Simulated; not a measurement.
# CaGdAlO4: parallel and opposed starts

Wanted: the moments of CaGdAlO4 and the energy of each order that was tried.

Method: LDA with U = 7.8 eV on Gd f; plane-wave spin-polarised DFT, collinear, default PAW files, self-consistent single point.

**1. Starting point**

It takes space group I4mm (No. 107, tetragonal). The conventional cell has a = 3.695 Å, b = 3.695 Å, c = 11.967 Å, α = 90.00°, β = 90.00°, γ = 90.00°. Ca has 9 O at 2.27 to 2.63 Å nearest. Gd has 9 O at 2.26 to 2.63 Å nearest. Al has 6 O at 1.85 to 2.07 Å nearest. O has 1 Al at 2.07 Å and 1 Ca at 2.27 Å and 4 Gd at 2.63 Å nearest. Nearest to O lie 1 Al at 1.95 Å and 1 Gd at 2.26 Å and 4 Ca at 2.63 Å. Nearest to O lie 2 Al at 1.85 Å and 2 Gd at 2.48 Å and 2 Ca at 2.55 Å. Farther neighbours and most contacts between anions are not listed.

**2. Run 1 (ferro +)**

The density is converged from the given moments; the state reached depends on that start.

All moments start parallel, the simplest order.

Input file input.yaml:

```yaml
crystal:
  lattice:
    - [-1.847496, 1.847496, 5.98349]
    - [1.847496, -1.847496, 5.98349]
    - [1.847496, 1.847496, -5.98349]
  atoms:
    - { symbol: Ca, position: [0.642871, 0.642871, 0.0] }
    - { symbol: Gd, position: [0.357805, 0.357805, 0.0], spin: 7.0 }
    - { symbol: Al, position: [0.005618, 0.005618, 0.0] }
    - { symbol: O, position: [0.832842, 0.832842, 0.0] }
    - { symbol: O, position: [0.168855, 0.168855, 0.0] }
    - { symbol: O, position: [0.496004, 0.996004, 0.5] }
    - { symbol: O, position: [0.996004, 0.496004, 0.5] }
magnetization:
  spin_polarized: true
kpoints:
  mp_grid: { grid: [12, 12, 12] }
hamiltonian:
  xc: lda
  hubbard:
    sites: [{ species: Gd, l: f, u_eff: 7.8 }]
    projectors: ortho-atomic
scf:
  occupations: { method: fermi_dirac, width: 0.02 }
  lower_state_search: "off"
checkpoint:
  write: ground.run
  compress: false
  write_wavefunctions: false
  write_every: 100000
```

Run with:

```console
> dft run input.yaml --threads 4 --pin off --max-ram 8192MiB --backend cpu --events-out ev --progress --plain --runs-dir out
```

Numbers of over 12 decimals in the logs are rounded to 6 here.

Output:

```text
basis.fft_grid_basis auto: the FFT boxes are laid along the combinations [[1, 0, 1], [0, 1, 1], [0, 0, 1]] of the cell's own vectors, 3.695, 3.695 and 6.529 Å long. The dense box has 25×25×45 points. Along the cell's own vectors, as sized, it would have 45×45×45, 3.24 times as many. Of the 8 symmetry operations that the crystal satisfies within crystal.symmetry.tolerance (time reversal apart; of a slab, those that ke [...]
Engine: dft, aarch64-unknown-linux-gnu
Pseudopotentials: kind: paw
Pseudopotential: Ca, paw, valence charge 10, recommended cutoff 420 eV (normal), Ca.paw
Pseudopotential: Gd, paw, valence charge 18, recommended cutoff 420 eV (normal), Gd.paw
Pseudopotential: Al, paw, valence charge 3, recommended cutoff 420 eV (normal), Al.paw
Pseudopotential: O, paw, valence charge 6, recommended cutoff 420 eV (normal), O.paw
Functional definition: SPW92
  exchange = slater_x
  correlation = pw_c
Crystal: 7 atoms, lattice volume = 81.692 Å³
Basis set: ecut = 420 eV, 1591 PW (Γ), FFT grids on a1+a3, a2+a3, a3
Bands: 38, of which v1, the nominal top of the filled ones, is band 28 counted from 1 (27 counted from 0)
Symmetry: 8 space group operations
Space group: I4mm (ITA 107), of the structure as read, at distance tolerance 4.3e-5 Å
Magnetic group: BNS 107.227 (UNI 887), of the structure as read, at distance tolerance 4.3e-5 Å
k-points: 163 of 1728 (time reversal used)
Non-local potential: Ca, projectors of the file, l = 0: 3, l = 1: 2, l = 2: 2
Non-local potential: Gd, projectors of the file, l = 0: 3, l = 1: 2, l = 2: 2, l = 3: 3
Non-local potential: Al, projectors of the file, l = 0: 2, l = 1: 2, l = 2: 1
Non-local potential: O, projectors of the file, l = 0: 2, l = 1: 2, l = 2: 1
PAW form: soft (Blöchl's): semilocal exchange-correlation on the pseudo side does not see the compensation charge
PAW frozen core: Ca, regenerated for the run's functional, and the local potential with it (the file was generated under x = pbe(κ = 0.804, μ = 0.219515), c = pbe(β = 0.066725))
PAW frozen core: Gd, regenerated for the run's functional, and the local potential with it (the file was generated under x = pbe(κ = 0.804, μ = 0.219515), c = pbe(β = 0.066725))
PAW frozen core: Al, regenerated for the run's functional, and the local potential with it (the file was generated under x = pbe(κ = 0.804, μ = 0.219515), c = pbe(β = 0.066725))
PAW frozen core: O, regenerated for the run's functional, and the local potential with it (the file was generated under x = pbe(κ = 0.804, μ = 0.219515), c = pbe(β = 0.066725))
PAW one-centre angular grid: Ca, 110 points (default); XC on 64 Gauss nodes
PAW one-centre angular grid: Gd, 590 points (default); XC on 64 Gauss nodes
PAW one-centre angular grid: Al, 110 points (default); XC on 64 Gauss nodes
PAW one-centre angular grid: O, 110 points (default); XC on 64 Gauss nodes
Initial density: superposition of atomic densities (chi_scale 0.1, normalization cell, long waves kept (reshape's long-wave potential 0.15 eV rms))
Starting moments: Σ|m| = 7 μB on 1 of 7 sites
Initial wavefunctions: pseudopotential atomic-orbital guess
Functional: x = slater, c = lda
SCF iter   1: F=—  HF=-13644.762116 eV  |F-HF|=—  |Δ(HF+E_count)|=         —  Δρ=1.77e-1 (↑1.77e-1 ↓1.72e-1)  dr2=5.92e0  dr2_m=2.17e1  M=7.000 μB ∫|m|=7.384 μB  β_m=1.00  ethr=3.10e-3  ⟨swp⟩=8.5  Hψ=58597  notcnv=0  defer=1
preconditioner: auto → Resta (q_TF=auto, 2.554 Å⁻¹)  ε∞=5.5  [insulator: Δε(μ)=1.284 eV  Ē_g=13.891 eV  σ=0.020 eV  W_gap=1.00  n_scr=24 (ndim 8)  ℏωp=29.3 eV  f_vac=0.000  D(μ)=0.00/eV (n_scr^D=0)  ε∞_Penn≈5.5]
spin=Collinear: Resta preconditioning applied to the charge; magnetization (m = ρ↑ − ρ↓) channel mixes plain (no charge-response kernel on spin).
SCF iter   2: F=—  HF=-13640.547700 eV  |F-HF|=—  |Δ(HF+E_count)|=    4.21e0  Δρ=2.72e-2 (↑2.72e-2 ↓2.50e-2)  dr2=1.99e0  dr2_m=1.79e-1  M=7.000 μB ∫|m|=7.228 μB  β_m=1.00  ethr=3.10e-3  ⟨swp⟩=2.8  Hψ=26986  notcnv=0  defer=1474
SCF iter   3: F=—  HF=-13643.219660 eV  |F-HF|=—  |Δ(HF+E_count)|=    2.67e0  Δρ=1.17e-2 (↑1.17e-2 ↓9.72e-3)  dr2=5.28e-1  dr2_m=3.94e-3  M=7.000 μB ∫|m|=7.184 μB  β_m=1.00  ethr=3.10e-3  ⟨swp⟩=3.1  Hψ=22896  notcnv=0  defer=1441
SCF iter   4: F=—  HF=-13644.760861 eV  |F-HF|=—  |Δ(HF+E_count)|=    1.54e0  Δρ=4.90e-3 (↑4.90e-3 ↓4.14e-3)  dr2=3.87e-2  dr2_m=8.86e-4  M=7.000 μB ∫|m|=7.168 μB  β_m=0.30  ethr=9.60e-4  ⟨swp⟩=4.1  Hψ=29123  notcnv=0  defer=1113
SCF iter   5: F=—  HF=-13645.523545 eV  |F-HF|=—  |Δ(HF+E_count)|=   7.63e-1  Δρ=3.11e-3 (↑3.11e-3 ↓2.54e-3)  dr2=1.16e-2  dr2_m=1.46e-3  M=7.000 μB ∫|m|=7.165 μB  β_m=0.30  ethr=7.04e-5  ⟨swp⟩=2.8  Hψ=25987  notcnv=0  defer=1106
Mixer restart at iter 5: flushing history
spin-set hold released at iteration 5 (site moments contracting): the magnetisation degrees of freedom join the quasi-Newton model from the next iteration; the mixer history was flushed
SCF iter   6: F=—  HF=-13645.901112 eV  |F-HF|=—  |Δ(HF+E_count)|=   3.78e-1  Δρ=2.51e-3 (↑2.51e-3 ↓2.05e-3)  dr2=6.44e-3  dr2_m=1.64e-3  M=7.000 μB ∫|m|=7.161 μB  β_m=0.65  ethr=2.12e-5  ⟨swp⟩=2.7  Hψ=24219  notcnv=0  defer=1106
SCF iter   7: F=—  HF=-13646.273589 eV  |F-HF|=—  |Δ(HF+E_count)|=   3.72e-1  Δρ=1.14e-3 (↑1.14e-3 ↓5.94e-4)  dr2=6.32e-4  dr2_m=4.56e-4  M=7.000 μB ∫|m|=7.154 μB  β_m=0.72  ethr=1.17e-5  ⟨swp⟩=3.7  Hψ=26783  notcnv=0  defer=1102
SCF iter   8: F=—  HF=-13646.273537 eV  |F-HF|=—  |Δ(HF+E_count)|=   5.21e-5  Δρ=2.80e-4 (↑2.52e-4 ↓2.80e-4)  dr2=1.31e-4  dr2_m=2.69e-5  M=7.000 μB ∫|m|=7.154 μB  β_m=0.75  ethr=1.15e-6  ⟨swp⟩=3.0  Hψ=24728  notcnv=0  defer=1026
SCF iter   9: F=—  HF=-13646.273519 eV  |F-HF|=—  |Δ(HF+E_count)|=   1.81e-5  Δρ=1.86e-4 (↑1.86e-4 ↓1.34e-4)  dr2=4.92e-5  dr2_m=5.49e-6  M=7.000 μB ∫|m|=7.154 μB  β_m=0.72  ethr=2.39e-7  ⟨swp⟩=2.2  Hψ=20427  notcnv=0  defer=1026
SCF iter  10: F=—  HF=-13646.273510 eV  |F-HF|=—  |Δ(HF+E_count)|=   8.80e-6  Δρ=7.85e-5 (↑7.85e-5 ↓3.79e-5)  dr2=7.00e-6  dr2_m=1.30e-6  M=7.000 μB ∫|m|=7.154 μB  β_m=0.74  ethr=8.95e-8  ⟨swp⟩=2.6  Hψ=18699  notcnv=0  defer=1025
SCF iter  11: F=—  HF=-13646.273507 eV  |F-HF|=—  |Δ(HF+E_count)|=   2.78e-6  Δρ=2.55e-5 (↑2.55e-5 ↓2.52e-5)  dr2=1.78e-6  dr2_m=1.90e-8  M=7.000 μB ∫|m|=7.154 μB  β_m=0.78  ethr=1.27e-8  ⟨swp⟩=2.0  Hψ=20266  notcnv=0  defer=1025
iter 12 met the thresholds in force, and the SCF goes on: an eigenvalue changes by 0.68 meV, over its tolerance of 0.50 meV (output.eigenvalues, Limitations)
SCF iter  12: F=-13646.273507 eV  HF=-13646.273507 eV  |F-HF|=4.41e-8  |Δ(HF+E_count)|=   2.56e-7  Δρ=5.21e-6 (↑5.16e-6 ↓5.21e-6)  dr2=7.64e-8  dr2_m=6.95e-10  M=7.000 μB ∫|m|=7.154 μB  β_m=0.73  ethr=1.82e-10  ⟨swp⟩=1.9  Hψ=32157  notcnv=0
SCF iter  13: F=-13646.273507 eV  HF=-13646.273507 eV  |F-HF|=3.78e-9  |Δ(HF+E_count)|=   9.76e-9  Δρ=1.67e-6 (↑1.67e-6 ↓1.57e-6)  dr2=7.58e-9  dr2_m=5.82e-11  M=7.000 μB ∫|m|=7.154 μB  ethr=1.39e-10  ⟨swp⟩=1.0  Hψ=31449  notcnv=0
SCF 1 converged in 13 iterations: F = -13646.273507 eV  dr2 = 7.58e-9
  greatest PAW one-centre occupation: 0.997 electrons in one spin orbital (limit 2), on the Gd atom at site 1 (counted from 0), in its partial waves of l = 0
SCF converged after 13 iterations
an eigenvalue changed by more than its tolerance at an iteration that met the thresholds in force, so the SCF went on 1 time: the last check found none over its tolerance
Magnetization: 7.0000 μB (31.0000 up, 24.0000 down)
Absolute magnetization: 7.1543 μB (∫|ρ↑−ρ↓|, with the PAW one-centre terms)
Spin contamination: 0.0079 ħ² per cell (⟨S²⟩ above its minimum at these occupations)
Per-site moments (μB) at R_I (Å): [(1.2326434173987709e-5, 0.937769), (6.847981, 0.932729), (-0.000119331, 0.763568), (-0.027030, 0.852888), (-0.014888, 0.805800), (-0.014094, 0.763568), (-0.014094, 0.763568)]
Free energy (F): -13646.273507 eV
Harris-Foulkes:  -13646.273507 eV  (|F-HF|=3.78e-9)
Internal energy: -13646.273507 eV  (E = F + TS)
E sigma→0 (E₀):  -13646.273507 eV
Fermi energy:    11.549866 eV
--- Per-component energies (eV) ---
  E_band       = -75.410198
  E_kinetic    = 1412.960921
  E_local      = -3721.951645  (includes V_loc(G=0)·N_el)
  E_nonlocal   = 567.930112
  E_hartree    = 1425.709714
  E_xc         = -703.103018
  E_vxc        = -834.099383  (∫ρ·V_xc dr)
  E_hubbard    = 0.205224  (on-site DFT+U / exact-exchange correction)
  E_vhub       = -27.041173  (the Hubbard potential's part of the band-sum identity)
  E_paw        = -8092.831479  (= ΣΔE_a)
  E_vpaw       = -324.638253  (= ΣTr[D̂ρ^β])
  E_aug_tail   = 0.010077  (compensation charges beyond the density's cutoff)
  E_ewald      = -4537.209015
  E_core_change = 2.005601  (= ΣΔE_core)
  E_smearing   = -0.000000  (= −TS)
  E_closure    = -0.000000  (closes the sum)
  Σ components = -13646.273507   (vs F -13646.273507, Δ=0.00e0)
Occupation matrices written to <dir>
```

Run time: 39 s. Hardware: 4 threads of Arm Neoverse V1, shared host; peak memory 1.1 GiB; 2.5 min of CPU time.

Reading the cycles: dr2 is the Hartree energy of the density residual (eV), the measure of convergence; HF is the Harris–Foulkes estimate of the energy, which meets the free energy F at convergence.

Site moment by atom:

```csv
atom,site moment (μB)
Ca1,0.00
Gd2,6.85
Al3,0.00
O4,-0.03
O5,-0.01
O6,-0.01
O7,-0.01
```

The run ends ferromagnetic, with moments up to 6.85 μB.

**3. Start 2: antiferro q=(0,0,1/2) +−**

Wavevectors q are in fractions of the reciprocal vectors of the first cell as typed.

Now an order with opposed moments, at the same cutoff and smearing.

The cell is doubled to 14 atoms to hold this order.

input.yaml, the sections that differ from step 2:

```yaml
crystal:
  lattice:
    - [-1.847496, 1.847496, 5.98349]
    - [1.847496, -1.847496, 5.98349]
    - [3.694992, 3.694992, -11.96698]
  atoms:
    - { symbol: Ca, position: [0.642871, 0.642871, 0.0] }
    - { symbol: Ca, position: [0.642871, 0.642871, 0.5] }
    - { symbol: Gd, position: [0.357805, 0.357805, 0.0], spin: 7.0 }
    - { symbol: Gd, position: [0.357805, 0.357805, 0.5], spin: -7.0 }
    - { symbol: Al, position: [0.005618, 0.005618, 0.0] }
    - { symbol: Al, position: [0.005618, 0.005618, 0.5] }
    - { symbol: O, position: [0.832842, 0.832842, 0.0] }
    - { symbol: O, position: [0.832842, 0.832842, 0.5] }
    - { symbol: O, position: [0.168855, 0.168855, 0.0] }
    - { symbol: O, position: [0.168855, 0.168855, 0.5] }
    - { symbol: O, position: [0.496004, 0.996004, 0.25] }
    - { symbol: O, position: [0.496004, 0.996004, 0.75] }
    - { symbol: O, position: [0.996004, 0.496004, 0.25] }
    - { symbol: O, position: [0.996004, 0.496004, 0.75] }
kpoints:
  mp_grid: { grid: [12, 12, 6] }
# magnetization, hamiltonian, scf, checkpoint: as in step 2
```

Output:

```text
[...]
Crystal: 14 atoms, lattice volume = 163.385 Å³
Basis set: ecut = 420 eV, 3195 PW (Γ), FFT grids on a1+a2+a3, a2, −a1+a2
Bands: 76, of which v1, the nominal top of the filled ones, is band 55 counted from 1 (54 counted from 0)
Symmetry: 4 space group operations
[...]
k-points: 154 of 864 (time reversal used)
[...]
Starting moments: Σ|m| = 14 μB on 2 of 14 sites
Starting magnetic order: antiferromagnet; a translation exchanges its spin sublattices: spin-degenerate at every k-point
[...]
SCF iter   1: F=—  HF=-27289.700721 eV  |F-HF|=—  |Δ(HF+E_count)|=         —  Δρ=1.74e-1 (↑1.74e-1 ↓1.74e-1)  dr2=1.19e1  dr2_m=4.34e1  M=0.000 μB ∫|m|=14.578 μB  β_m=1.00  ethr=3.10e-3  ⟨swp⟩=8.7  Hψ=54666  notcnv=0  defer=183
[...]
SCF iter  13: F=-27292.546293 eV  HF=-27292.546293 eV  |F-HF|=1.05e-8  |Δ(HF+E_count)|=   3.18e-8  Δρ=1.78e-6 (↑1.78e-6 ↓1.78e-6)  dr2=1.86e-8  dr2_m=1.81e-10  M=0.000 μB ∫|m|=14.241 μB  ethr=9.09e-11  ⟨swp⟩=3.9  Hψ=24560  notcnv=0
SCF 1 converged in 13 iterations: F = -27292.546293 eV  dr2 = 1.86e-8
[...]
SCF converged after 13 iterations
Magnetization: 0.0000 μB (55.0000 up, 55.0000 down)
Absolute magnetization: 14.2455 μB (∫|ρ↑−ρ↓|, with the PAW one-centre terms)
[...]
Per-site moments (μB) at R_I (Å): [(0.000722455, 0.937769), (-0.000722455, 0.937769), (6.847097, 0.932729), (-6.847097, 0.932729), (-0.000282543, 0.763568), (0.000282543, 0.763568), (0.000176709, 0.852888), (-0.000176709, 0.852888), (-0.014701, 0.805800), (0.014701, 0.805800), (4.0159929759359814e-17, 0.763568), (6.3654271214532e-17, 0.763568), (7.042047296759531e-17, 0.763568), (-5.138809759212809e-17, 0.763568)]
Free energy (F): -27292.546293 eV
[...]
Internal energy: -27292.546293 eV  (E = F + TS)
E sigma→0 (E₀):  -27292.546293 eV
Fermi energy:    11.605328 eV
[...]
Occupation matrices written to <dir>
```

Elapsed: 92 s, on 4 threads; peak memory 2.8 GiB.

Site moment by atom:

```csv
atom,site moment (μB)
Ca1,0.00
Ca2,0.00
Gd3,6.85
Gd4,-6.85
Al5,0.00
Al6,0.00
O7,0.00
O8,0.00
O9,-0.01
O10,0.01
O11,0.00
O12,0.00
O13,0.00
O14,0.00
```

The run ends antiferromagnetic, with moments up to 6.85 μB, 0.0515 meV an atom above the first run in free energy.

**4. Start 3: antiferro q=(0,1/2,0) +−**

The density is converged from the given moments; the state reached depends on that start.

This order needs a doubled cell of 14 atoms.

This run holds the same structure in another cell (b 6.529 → 13.058 Å, c 13.058 → 6.529 Å).

input.yaml, the sections that differ from step 3:

```yaml
crystal:
  lattice:
    - [-1.847496, 1.847496, 5.98349]
    - [3.694992, -3.694992, 11.96698]
    - [1.847496, 1.847496, -5.98349]
  atoms:
    - { symbol: Ca, position: [0.642871, 0.3214355, 0.0] }
    - { symbol: Ca, position: [0.642871, 0.8214355, 0.0] }
    - { symbol: Gd, position: [0.357805, 0.1789025, 0.0], spin: 7.0 }
    - { symbol: Gd, position: [0.357805, 0.6789025, 0.0], spin: -7.0 }
    - { symbol: Al, position: [0.005618, 0.002809, 0.0] }
    - { symbol: Al, position: [0.005618, 0.502809, 0.0] }
    - { symbol: O, position: [0.832842, 0.416421, 0.0] }
    - { symbol: O, position: [0.832842, 0.916421, 0.0] }
    - { symbol: O, position: [0.168855, 0.0844275, 0.0] }
    - { symbol: O, position: [0.168855, 0.5844275, 0.0] }
    - { symbol: O, position: [0.496004, 0.498002, 0.5] }
    - { symbol: O, position: [0.496004, 0.998002, 0.5] }
    - { symbol: O, position: [0.996004, 0.248002, 0.5] }
    - { symbol: O, position: [0.996004, 0.748002, 0.5] }
kpoints:
  mp_grid: { grid: [12, 6, 12] }
# magnetization, hamiltonian, scf, checkpoint: as in step 3
```

Output:

```text
[...]
Crystal: 14 atoms, lattice volume = 163.385 Å³
Basis set: ecut = 420 eV, 3171 PW (Γ), FFT grids on a1+a3, a2+2a3, a3
Bands: 76, of which v1, the nominal top of the filled ones, is band 55 counted from 1 (54 counted from 0)
Symmetry: 2 space group operations
[...]
k-points: 242 of 864 (time reversal used)
[...]
Free energy (F): -27292.547722 eV
[...]
Internal energy: -27292.547722 eV  (E = F + TS)
E sigma→0 (E₀):  -27292.547722 eV
Fermi energy:    11.604092 eV
[...]
Occupation matrices written to <dir>
[key lines of the parts left out:]
SCF converged after 13 iterations
Magnetization: 0.0000 μB (55.0000 up, 55.0000 down)
```

Wall time 2 min (4 threads); peak memory 4 GiB; 7.9 min of CPU time.

Site moment by atom:

```csv
atom,site moment (μB)
Ca1,0.00
Ca2,0.00
Gd3,6.85
Gd4,-6.85
Al5,0.00
Al6,0.00
O7,0.00
O8,0.00
O9,-0.01
O10,0.01
O11,0.00
O12,0.00
O13,-0.01
O14,0.01
```

The run ends antiferromagnetic, with moments up to 6.85 μB, 0.0506 meV an atom below the first run in free energy.

**5. Ranking**

Lowest of the starts tried; no proof of the ground state. Ranking, by row:

```csv
typed order,final state,order kept,energy over the lowest (meV an atom),energy (meV a magnetic atom),largest moment (μB),net moment (μB a cell),atoms
"antiferro q=(0,1/2,0) +-",antiferromagnetic,yes,0,0,6.849,0,14
ferro +,ferromagnetic,yes,0.051,0.354,6.848,7,7
"antiferro q=(0,0,1/2) +-",antiferromagnetic,yes,0.102,0.714,6.847,0,14
```

**6. Summary of results**

| Property | Result |
| --- | --- |
| lowest state found | antiferromagnetic (typed antiferro q=(0,1/2,0) +−) |
| largest site moment in that state | 6.85 μB |
| net moment a cell in that state | 0 μB |
| next state | ferromagnetic, 0.354 meV a magnetic atom higher |

What this shows: Of the runs that finished, the antiferromagnetic state from the start «antiferro q=(0,1/2,0) +−» lies lowest, with moments up to 6.85 μB, 0.35 meV a magnetic atom below the next, a ferromagnetic state. The two lowest states lie so close that the mesh, the functional or spin–orbit coupling could swap them. The moments on Gd change by no more than 1 % between the orders, so they keep their size.

To bear in mind: Only the starts of this study were tried, which is no proof of the ground state: further patterns and wavevectors are not in the ranking. The cell is a computed entry of a database, at its computed volume; whether it is the phase that this substance takes at low temperature was not checked, so the results belong to this structure alone. The program's own search for lower states was off in the run that this rests on. The 4f shell is half filled, so it carries no orbital moment to first order.

[Logs and program files are shortened in this print: banners, set-up blocks, solver, clock and traceback lines can be left out without a mark of their own.]

[Logs are printed without paths, hosts, clocks, repeated set-up lines and the standing remarks that a program may print on its own settings, such as how far it seeks lower states.]

[Hosts, paths, dates, database ids (printed as entryN), source tags and the programs' standing remarks are cut or masked in the printed files.]

[Where a cell is said to come from a database of computed structures, the database is the Materials Project.]
